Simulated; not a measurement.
**Ga2Se3 (Cc): the G0W0 gap against the k mesh**

Aim: the G0W0 gap of Ga2Se3 (Cc) on a series of meshes, at fixed bands and cutoff.

Method: G0W0 on LDA, plane waves, PAW; PAW set soft_1.

This is a report of a sequence of runs, with most program output left out.

**1. Starting point**

Symmetry: Cc, No. 9, monoclinic system. Conventional cell: a = 6.660 Å, b = 11.650 Å, c = 6.660 Å, α = 90.00°, β = 108.12°, γ = 90.00°. Nearest to Ga lie 4 Se at 2.32 to 2.47 Å. Nearest to Ga lie 4 Se at 2.34 to 2.48 Å. Nearest to Se lie 3 Ga at 2.47 Å. Nearest to Se lie 3 Ga at 2.42 to 2.48 Å. Nearest to Se lie 2 Ga at 2.32 to 2.34 Å. Farther neighbours and most contacts between anions are not listed.

Coordinates:

```cif
data_structure
_symmetry_space_group_name_H-M 'Cc'
_symmetry_Int_Tables_number 9
_cell_length_a 6.6600
_cell_length_b 11.6500
_cell_length_c 6.6600
_cell_angle_alpha 90.000
_cell_angle_beta 108.120
_cell_angle_gamma 90.000
_cell_volume 491.12
loop_
_atom_site_label
_atom_site_type_symbol
_atom_site_symmetry_multiplicity
_atom_site_Wyckoff_symbol
_atom_site_fract_x
_atom_site_fract_y
_atom_site_fract_z
_atom_site_occupancy
Ga1 Ga 4 a 0.96990 0.75680 0.99670 1
Ga2 Ga 4 a 0.50000 0.92020 0.00000 1
Se1 Se 4 a 0.35890 0.74280 0.10730 1
Se2 Se 4 a 0.83220 0.58180 0.11160 1
Se3 Se 4 a 0.86880 0.92070 0.13680 1
```

The cell and positions come from the Crystallography Open Database and are kept as given unless a step says otherwise.

**2. The 2×2×2 mesh**

Now the one-shot GW correction: screening in the RPA, then the self-energy of the levels asked for. This step takes PAW set soft_1 files.

input.yaml

```yaml
crystal:
  lattice:
    - [3.33, -5.825, 0.0]
    - [3.33, 5.825, 0.0]
    - [-2.0713146338, 0.0, 6.3297121331]
  atoms:
    - { symbol: Ga, position: [0.2131, 0.7267, 0.9967] }
    - { symbol: Ga, position: [0.7267, 0.2131, 0.4967] }
    - { symbol: Ga, position: [0.5798, 0.4202, 0.0] }
    - { symbol: Ga, position: [0.4202, 0.5798, 0.5] }
    - { symbol: Se, position: [0.6161, 0.1017, 0.1073] }
    - { symbol: Se, position: [0.1017, 0.6161, 0.6073] }
    - { symbol: Se, position: [0.2504, 0.414, 0.1116] }
    - { symbol: Se, position: [0.414, 0.2504, 0.6116] }
    - { symbol: Se, position: [0.9481, 0.7895, 0.1368] }
    - { symbol: Se, position: [0.7895, 0.9481, 0.6368] }
kpoints:
  mp_grid: { grid: [2, 2, 2] }
hamiltonian:
  xc: lda
  pseudopotentials: { kind: paw, paw: { folder: soft_1 }, xc_functional: pbe }
scf:
  occupations: { method: fixed }
gw:
  n_empty_bands: 557
  ecut_chi: 100
  qp_bands: [v3, c3]
  qp_kpoints: band_edges
  screening: { model: contour_deformation }
```

On the command line:

```
$ dft run input.yaml --threads 4 --pin off --max-ram 138240MiB --backend cuda --events-out ev --progress --plain --runs-dir out --devices 1 --max-vram 26GiB
```

The job ended after 14 s (1 × NVIDIA H100 80GB HBM3 (shared by 3 runs) with 4 threads of AMD EPYC 7R13 (Zen 3), shared host; peak memory 1.8 GiB; 19 s of CPU time).

This step gave:

```yaml
bands_summed: 631
rpa_eps_infinity_on_this_mesh_eigenvalues: 13.17, 15.16, 20.51
plane_waves_in_the_screening_matrix: 577
q_points_in_the_mesh: 8
g0w0_gap_on_the_mesh: 1.939 eV
k_of_the_valence_top: 0, 0, 0
k_of_the_conduction_bottom: 0, 0, 0
starting_gap_on_the_mesh: 0.9778 eV
z_at_the_valence_top: 0.7242
z_at_the_conduction_bottom: 0.7525
least_direct_g0w0_gap_on_the_computed_points: 1.939 eV
```

The gap on the mesh goes from 0.98 eV to 1.94 eV, a correction of +0.96 eV. Between the two edge states, bare exchange in place of the xc potential would open the gap by 6.86 eV, and correlation takes back 5.90 eV.

**3. The 4×4×2 mesh**

A second mesh at equal bands and cutoff isolates the sampling error.

Edit input.yaml of step 2 so:

```diff
@@ -17,3 +17,3 @@
 kpoints:
-  mp_grid: { grid: [2, 2, 2] }
+  mp_grid: { grid: [4, 4, 2] }
 hamiltonian:
```

It took 63 s on 1 × NVIDIA H100 80GB HBM3 (shared by 3 runs) with 4 threads; peak memory 2.7 GiB; 96 s of CPU time.

Numbers from this step:

| Property | Result |
| --- | --- |
| bands summed | 631 |
| RPA ε∞ on this mesh (eigenvalues) | 8.686, 9.210, 11.66 |
| plane waves in the screening matrix | 577 |
| q-points in the mesh | 32 |
| G0W0 gap on the mesh | 2.048 eV |
| k of the valence top | 0, 0, 0 |
| k of the conduction bottom | 0, 0, 0 |
| starting gap on the mesh | 0.9838 eV |
| Z at the valence top | 0.7381 |
| Z at the conduction bottom | 0.7721 |
| least direct G0W0 gap on the computed points | 2.048 eV |

Against the run with 2×2×2 mesh, 557 empty bands, screening to 100 eV, PAW set soft_1 files, the gap moves by +0.11 eV.

**4. The 4×4×4 mesh**

Edit input.yaml of step 3 so:

```diff
@@ -17,3 +17,3 @@
 kpoints:
-  mp_grid: { grid: [4, 4, 2] }
+  mp_grid: { grid: [4, 4, 4] }
 hamiltonian:
```

It took 3.1 min on 1 × NVIDIA H100 80GB HBM3 (shared by 3 runs) with 4 threads; peak memory 3.9 GiB; 5.3 min of CPU time.

This step gave:

```
bands summed                                 : 631
RPA ε∞ on this mesh (eigenvalues)            : 8.307, 8.529, 9.663
plane waves in the screening matrix          : 577
G0W0 gap on the mesh                         : 2.076 eV
k of the valence top                         : 0, 0, 0
k of the conduction bottom                   : 0, 0, 0
starting gap on the mesh                     : 0.9896 eV
least direct G0W0 gap on the computed points : 2.076 eV
```

Against the run with 4×4×2 mesh, 557 empty bands, screening to 100 eV, PAW set soft_1 files, the gap moves by +0.03 eV.

**5. The meshes together**

Times are wall times on 1 × NVIDIA H100 80GB HBM3 (shared by 3 runs) with 4 threads of AMD EPYC 7R13 (Zen 3), shared host, good to a factor of about two.

```tsv
mesh	points	irreducible	start (eV)	G0W0 (eV)	shift (eV)	RPA ε∞ (mean)	time
2×2×2	8	6	0.978	1.939	+0.962	16.28	14 s
4×4×2	32	14	0.984	2.048	+1.064	9.85	63 s
4×4×4	64	24	0.990	2.076	+1.087	8.83	3.1 min
```

**6. What came out**

```yaml
2x2x2: 1.939 eV (shift +0.962)
4x4x2: 2.048 eV (shift +1.064)
4x4x4: 2.076 eV (shift +1.087)
settings: LDA start, 557 empty bands, 100 eV
```

The shift is +0.96 eV on 2×2×2 and +1.09 eV on 4×4×4; the last step moves it by +0.023 eV. The RPA ε∞ (mean) ranges from 8.83 to 16.28 and ends at 8.83; the coarsest mesh overstates it. From 8 to 64 points the time grows 13-fold. Bands and cutoff are modest here, so the values stand off the basis limit. The many-body steps are scalar-relativistic: spin-orbit coupling is not in them.

[Paths, hosts, dates, memory and timing lines, banners, echoed tables and standing remarks are left out of the program output.]

[Logs are printed without paths, hosts, clocks, repeated set-up lines and the standing remarks that a program may print on its own settings, such as how far it seeks lower states.]

[Runs of the session that timed out or met a known fault of the program may be left out.]

[Cells called generated may have been cut or substituted from an entry of the Crystallography Open Database or the Materials Project.]

[Hosts, paths, dates, database ids (printed as entryN), source tags and the programs' standing remarks are cut or masked in the printed files.]
